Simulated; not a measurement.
# Charge state +1 of Sb_Li (site 1) in Li5SbO5 (C2/m), part 2 of 2

One charge state (+1) of a antisite in Li5SbO5 (C2/m), run in a cell of 88 host atoms with 1 Li taken out and 1 Sb put in.

Plane-wave PAW DFT, PBEsol; relaxation and single points of a defect supercell at fixed charge in a uniform background.

So far: Starting point; Relaxing the atoms, PBEsol.

### 3. Single point on the relaxed structure

Level of this step: plane-wave PAW DFT, PBEsol; single point of a charged defect supercell on the structure relaxed with PBEsol.

The relaxed structure is kept and the sampling changed to a 2×2×2 shifted mesh. This run also reports how far each state near the gap is spread, and the spin density at the nuclei.

The sampling is now a 2×2×2 shifted mesh.

Input file qp1_M1.point/input.yaml:

```yaml
crystal:
  checkpoint: "../qp1_M1.relax.run"
  host: checkpoint
total_charge: 1
basis:
  ecutwfc: 420
  xc_grid: 2
hamiltonian:
  xc: pbesol
kpoints:
  mp_grid: { grid: [2, 2, 2], shift: [0.5, 0.5, 0.5] }
magnetization:
  spin_polarized: true
  initial_magnetization: 1
  spin_locking: { lock_magnetization: hard }
scf:
  occupations: { method: fermi_dirac, width: 0.01 }
  max_iter: 80
output:
  forces: true
  eigenvalues: true
  charged_corrections:
    epsilon: [3.28, 3.42, 3.24]
    static_epsilon: [[14.06, 0.0, 0.71], [0.0, 11.71, 0.0], [0.71, 0.0, 10.3]]
    defect_position: [0.655726, 0.655726, 0.569986]
  eigenstates: { localisation: true }
  populations: true
  efg: {}
checkpoint:
  read: "../qp1_M1.relax.run"
  write: "../qp1_M1.point.run"
  compress: false
  write_wavefunctions: false
  write_every: 100000
```

Launch:

```console
$ dft run input.yaml --threads 4 --pin off --max-ram 7536MiB --backend cpu --events-out ev --progress --plain --runs-dir out
```

Numbers of over 12 decimals in the logs are rounded to 6 here.

What it wrote:

```text
[...]
crystal.checkpoint: the structure is that of <dir>, a `relax` run, at its step 17: its result, under pbesol at a charge of 1 e; 88 atoms read, 0 with a starting moment; crystal.structure_sha256 for this input is
Sb: output.efg is read without spin–orbit coupling, which moves field gradients at and beside such atoms by some per cent and up to a factor of two; PAW files take it under magnetization.noncollinear and magnetization.spin_orbit
[...]
Crystal: 88 atoms, lattice volume = 855.080 Å³
Basis set: ecut = 420 eV, 16739 PW (Γ), exchange–correlation on 144×144×160 points (8 copies of the dense FFT grid, shifted against one another)
Bands: 334, of which v1, the nominal top of the filled ones, is band 246 counted from 1 (245 counted from 0)
Symmetry: 1 space group operations
[...]
k-points: 4 of 8 (time reversal used)
[...]
Stability of the state it starts from, as read at its close in the collinear treatment: not read negative (Ritz values of 1 − χ₀K, real part plus size of imaginary part, from 1.1 to 1.6, by its mixing steps under no symmetry); [...]
Starting moments: Σ|m| = 1 μB on 88 of 88 sites; this step starts from the density that it was given
[...]
iter 1 solved again at ethr=4.94e-5 eV; its pass at ethr=3.10e-3 eV (dr2=2.43e-1 eV) is discarded
[...]
SCF iter  11: F=-88092.485992 eV  HF=-88092.485992 eV  |F-HF|=3.77e-9  |Δ(HF+E_count)|=   6.14e-8  Δρ=6.67e-7 (↑6.57e-7 ↓6.67e-7)  dr2=1.57e-8  dr2_m=3.77e-10  M=1.000 μB ∫|m|=1.079 μB  ethr=1.77e-11  ⟨swp⟩=3.2  Hψ=6226  notcnv=0
SCF 1 converged in 11 iterations: F = -88092.485992 eV  dr2 = 1.57e-8
[...]
SCF converged after 11 iterations
[...]
Magnetization: 1.0000 μB (246.0000 up, 245.0000 down)
Absolute magnetization: 1.0539 μB (∫|ρ↑−ρ↓|, with the PAW one-centre terms)
[...]
Per-site moments (μB) at R_I (Å): [(0.000569636, 0.782915), (0.000113467, 0.808752), (0.000294045, 0.826253), [... 85 left out ...]
Free energy (F): -88092.485992 eV
[...]
Internal energy: -88092.480105 eV  (E = F + TS)
E sigma→0 (E₀):  -88092.483049 eV
Entropy (-TS):   -0.005887 eV (-0.067 meV/atom)
Fermi energy:    8.684079 (↑ 8.939372, ↓ 7.108837) eV
[...]
--- Forces (eV/Å), atoms counted from 1 ---
  atom   1  Li    -0.03804641     0.00412678    -0.00538072
  atom   2  Li    -0.01210532     0.00287621     0.01400891
  [... 22 atoms left out ...]
  atom  25  Li    -0.05965005     0.01162499     0.00961461
  [... 18 atoms left out ...]
  atom  44  O      0.13020006     0.17859195    -0.09690660
  [... 2 atoms left out ...]
  atom  47  Li    -0.05437656    -0.01275083     0.00135802
  [... 18 atoms left out ...]
  atom  66  O      0.10104530    -0.17322481    -0.08554110
  atom  67  Li    -0.00658486    -0.00465453     0.02415655
  [... 5 atoms left out ...]
  atom  73  O      0.16421702    -0.01249322     0.03519221
  [... 7 atoms left out ...]
  atom  81  Sb     0.01860406     0.00122616    -0.06786324
  [... 1 atom left out ...]
  atom  83  Sb    -0.01144693     0.00356793    -0.02694578
  [... 1 atom left out ...]
  atom  85  O      0.03542106     0.02835563    -0.02274835
  [... 1 atom left out ...]
  atom  87  O      0.09724461    -0.00078842     0.07254033
  [... 1 atom left out ...]
  max |Σ_I F_I| component: 1.44e-5 eV/Å
--- PAW observables at the nuclei: V_zz in 10²¹ V/m², potentials from the cell's mean, atoms counted from 1 ---
  [... 48 lines on atoms farther from the defect left out ...]
  atom  25  Li V_zz =    +0.176934   η = 0.7915   by run symmetry: allowed
            electrostatic potential = -169.873620 V   contact ρ = 93.080898 e/Å³   contact ρ_s (e/Å³): all electrons +0.001734, valence +0.001648
  [... 36 lines on atoms farther from the defect left out ...]
  atom  44  O  V_zz =    -5.959036   η = 0.4521   by run symmetry: allowed
[...]
atom  47  Li V_zz =    +0.157692   η = 0.1535   by run symmetry: allowed
[...]
atom  66  O  V_zz =    -5.507239   η = 0.4733   by run symmetry: allowed
[...]
atom  67  Li V_zz =    +0.187835   η = 0.3581   by run symmetry: allowed
[...]
atom  73  O  V_zz =    -7.438341   η = 0.8832   by run symmetry: allowed
[...]
atom  81  Sb V_zz =   -23.566033   η = 0.5546   by run symmetry: allowed
[...]
atom  83  Sb V_zz =    +9.843179   η = 0.1547   by run symmetry: allowed
[...]
atom  85  O  V_zz =    +8.722473   η = 0.9559   by run symmetry: allowed
[...]
atom  87  O  V_zz =    +5.617634   η = 0.9530   by run symmetry: allowed
[...]
--- Charged-cell corrections in eV (Makov–Payne, q = +1.000 e, ε = [3.280, 3.420, 3.240] of the electrons, [[14.060, 0.000, 0.710], [0.000, 11.710, 0.000], [0.710, 0.000, 10.300]] with the ions) ---
[...]
F Makov-Payne    = n/a  (the rows are of the electrons' constant alone; dft place-levels tells what screens the charge)
[...]
--- Band table (eV; the first three rows and the last of 8) ---
[...]
[... further k-points left out ...]
--- Löwdin populations: 88 sites ---
  site symbol       q [e]    m [muB]
     0     Li      2.2609     0.0026
     1     Li      2.2458     0.0024
  [... 22 atoms left out ...]
    24     Li      2.2708     0.0032
  [... 18 atoms left out ...]
    43      O      6.9863     0.0407
  [... 2 atoms left out ...]
    46     Li      2.2713     0.0033
  [... 18 atoms left out ...]
    65      O      6.9820     0.0442
    66     Li      2.2712     0.0033
  [... 5 atoms left out ...]
    72      O      6.9225     0.0128
  [... 7 atoms left out ...]
    80     Sb     13.6737     0.0163
  [... 1 atom left out ...]
    82     Sb     12.8895     0.0244
  [... 1 atom left out ...]
    84      O      6.8722     0.0176
  [... 1 atom left out ...]
    86      O      6.9214     0.0094
  [... 1 atom left out ...]
  spilling = 0.009200 (of n_electrons = 491.000000)
```

Elapsed: 4.8 min, on 4 threads of Arm Neoverse V1, shared host; peak memory 5.7 GiB; 19 min of CPU time.

In the SCF lines HF is the Harris–Foulkes energy and dr2 the Hartree energy of the density residual, in eV; the loop may stop once dr2 is under the threshold and the program's other checks hold. Hψ counts applications of the Hamiltonian.

Under PBEsol at a 2×2×2 shifted mesh the largest force component on this structure is 0.20 eV/Å, so it isn't at rest in these settings.

States next to the filling edge at the first k-point, on the run's own zero (eigenstates.tsv). The participation number counts the atoms that a state is spread over, of 88; bands count from 0.

```
spin  band  energy (eV)  occupation  participation  largest share on  share
down   239        5.234        1.00           21.9               O54   0.08
down   240        5.266        1.00           19.4               O74   0.11
down   241        5.325        1.00           17.4               O52   0.12
down   242        5.338        1.00           16.4                O8   0.12
down   243        5.363        1.00           11.9               O52   0.17
down   244        5.781        1.00            8.9              Sb81   0.24
down   245        8.547        0.00           19.1              Sb39   0.11
down   246        9.010        0.00           26.6              Sb83   0.11
down   247        9.300        0.00           39.0              Sb50   0.07
down   248        9.621        0.00           29.2              Sb72   0.08
down   249        9.903        0.00           13.8              Sb81   0.21
  up   240        5.257        1.00           17.1               O74   0.12
  up   241        5.317        1.00           16.7               O52   0.12
  up   242        5.333        1.00           15.7                O8   0.12
  up   243        5.358        1.00           11.7               O52   0.17
  up   244        5.750        1.00            9.1              Sb81   0.24
  up   245        8.387        1.00           16.5              Sb39   0.12
  up   246        8.959        0.12           24.6              Sb83   0.11
  up   247        9.284        0.00           38.9              Sb50   0.07
  up   248        9.609        0.00           29.3              Sb72   0.08
  up   249        9.871        0.00           13.9              Sb81   0.21
  up   250       10.266        0.00           35.9              Sb81   0.09
```

Valence electrons by atom (Löwdin), nearest atoms first, with the excess over far atoms of the same element, which can also hold differences between inequivalent host sites (the log counts sites from 0):

```
atom  distance from the centre (Å)  electrons  excess
Sb81                          0.60     13.674   0.799
 O73                          1.56      6.923  -0.128
 O85                          2.10      6.872  -0.179
 O66                          2.11      6.982  -0.069
 O44                          2.12      6.986  -0.065
 O87                          2.17      6.921  -0.130
Li25                          2.65      2.271   0.011
Li47                          2.69      2.271   0.012
```

The largest moments in the atoms' spheres: O43 0.05, Sb39 0.05, O65 0.05, O53 0.05, Sb61 0.05, O31 0.05 μB.

Contact couplings A = (2/3) μ0 ge μB gN μN ρs / (2S h), for each element's most abundant magnetic isotope:

```
atom  isotope  distance from the centre (Å)  contact spin density (e/Å³)  A (MHz)
Sb39    121Sb                          3.10                         38.3   6109.9
Sb61    121Sb                          3.11                         36.2   5776.5
Sb83    121Sb                          2.86                         8.60   1372.3
Sb17    121Sb                          4.94                         6.34   1011.5
Sb50    121Sb                          5.12                         1.85    294.7
Sb28    121Sb                          5.13                         1.82    290.5
Sb72    121Sb                          6.31                         1.34    213.8
 Sb6    121Sb                          6.88                         1.11    177.1
 O85      17O                          2.10                         1.91   -171.7
 O19      17O                          4.59                        0.643    -57.8
```

### 4. Summary of results

| Quantity | Value |
| --- | --- |
| charge | +1 |
| total moment | 1.00 μB, locked in the input |
| energy gained in the first finished relaxation of this state as set up | 5.09 eV, from the randomly displaced start |
| largest displacement from the ideal sites | 0.60 Å |
| neighbours of Sb81 | O 2.12, O 2.12, O 2.13, O 2.15, O 2.25, Li 2.75, Li 2.76, Li 2.78 Å |
| move of Sb81 off its site | 0.60 Å |
| states at the filling edge | filled in part |
| largest moment in an atom's sphere | 0.05 μB on O43; 5 others come within a tenth of that |

At charge +1 the cell relaxes by 5.09 eV from its start (a figure that depends in part on that start) in its first finished relaxation; after the last one (PBEsol) atoms stand up to 0.60 Å from the ideal sites. The energy fell by 5.091 eV from the randomly displaced start; against the sites as typed, Sb81 ends farthest off, by 0.60 Å, once the mean shift is taken out. Under PBEsol at a 2×2×2 shifted mesh, some levels at the filling edge are filled in part, under a smearing of 0.01 eV. What this leaves open: the images are only 8.1 Å apart; PBEsol makes the gap too small and tends to spread out bound carriers; spin–orbit coupling, which can matter with heavy atoms, is left out; force components of up to 0.20 eV/Å remain in a run at the final settings.

[Logs are printed without paths, hosts, clocks, repeated set-up lines and the standing remarks that a program may print on its own settings, such as how far it seeks lower states.]

[Hosts, paths, dates, database ids (printed as entryN), source tags and the programs' standing remarks are cut or masked in the printed files.]

[A defect's name tells the site on which it was built; relaxed atoms can leave that site.]

[For some hosts the program warned that the k-mesh of the response run may be too coarse for force constants and the static dielectric constant; such warnings are not shown here.]
